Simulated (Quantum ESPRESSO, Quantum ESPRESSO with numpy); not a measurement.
# GeS: Seebeck coefficient, 600 K against p-type doping, fitted and tested on a withheld row

System: GeS, 4 Ge and 4 S in the cell, space group Pnma. Cell as run: a = 10.481, b = 3.646, c = 4.299 Å, angles 90.0, 90.0, 90.0°, 8 atoms. From the study “Band extrema and thermoelectric coefficients of GeS”.

Method: DFT PBE, scalar-relativistic, plane waves, PseudoDojo norm-conserving pseudopotentials (Quantum ESPRESSO 7.5). Settings shared by all rows: cutoff 78 Ry. At 300 K and 1e18 cm⁻³ the electrons give a Lorenz number of 2.17e-8 V²/K², against 1.86e-8 for one parabolic band: non-parabolic or further bands raise it, and so does an edge that the interpolation resolves poorly, so the value is rough. Semilocal functionals usually give gaps that are too small, and light masses that are too light along with them. Spin–orbit coupling is left out, which can shift and split bands of the heavier elements.

Mean of the diagonal.

Results; the value marked ? is withheld:

```
p-type doping (cm⁻³)  Seebeck coefficient, 600 K (μV/K)
            1.000e17                              914.4
            1.000e18                                  ?
            3.000e18                              626.2
            1.000e19                              522.6
            3.000e19                              428.2
            1.000e20                              325.5
            3.000e20                              233.9
            1.000e21                              141.6
```

Fit the rows given and predict the Seebeck coefficient, 600 K at p-type doping = 1.000e18 cm⁻³.

**Law.** For a non-degenerate semiconductor the Seebeck coefficient moves by (k/e) ln 10 = 198 μV/K for each decade of carriers, a straight line in log10 n. Only rows with |S| over 200 μV/K (a picked bound, near the onset of degeneracy) and past any maximum of |S| are used. In symbols, S = c0 + c1 log10 n, with Seebeck coefficient, 600 K in μV/K.

**Fit.** Least squares on 6 rows: the means are 19.0718 for log10 n and 508.467 for the value; the sums about the means are Sxx = 7.65163 and Sxy = -1500.23. So c1 = Sxy/Sxx = -196.067 and c0 = 508.467 − c1 × 19.0718 = 4247.82.

```
p-type doping (cm⁻³)  log10 n  computed     fit  computed − fit
            1.000e17       17     914.4  914.68           -0.28
            3.000e18   18.477     626.2  625.09            1.11
            1.000e19       19     522.6  522.55            0.05
            3.000e19   19.477     428.2  429.02           -0.82
            1.000e20       20     325.5  326.48           -0.98
            3.000e20   20.477     233.9  232.96            0.94
```

The slope is -196 μV/K a decade, 99 % of the non-degenerate 198.

**Prediction.** At p-type doping = 1.000e18 cm⁻³, log10 n = 18, so the law predicts 718.61 μV/K. The computed value is 720.8 μV/K, 2.19 above the prediction (0.3 % of it). The row lies between fitted rows, so this is an interpolation. The miss is 2.7 times the rms residual of the fit, 0.80.

Wall times in the study that this comes from, which may hold more runs than are used here (Quantum ESPRESSO's pw.x, PBE, GeS, 8 atoms, cutoff 78 Ry), all on 4 MPI ranks of Intel Xeon at 2.70GHz, shared host:

| run | k-mesh | dense mesh | runs | wall time |
| --- | --- | --- | --- | --- |
| SCF | 2×6×4 | – | 1 | 78 s |
| SCF | 4×8×6 | – | 1 | 3.8 min |
| states at fixed density | 6×14×12 | 6×14×12 | 1 | 7.6 min |
| bands at fixed density | – | – | 3 | 1.9 to 9.6 min each |

Each time is that of one step. Some steps read the files of earlier runs, which need not all be listed here.

[Launcher and loader lines and one remark on files are left out of these logs.]

[Logs are printed without paths, hosts, clocks, repeated set-up lines and the standing remarks that a program may print on its own settings, such as how far it seeks lower states.]

[Hosts, paths, dates, database ids (printed as entryN), source tags and the programs' standing remarks are cut or masked in the printed files.]
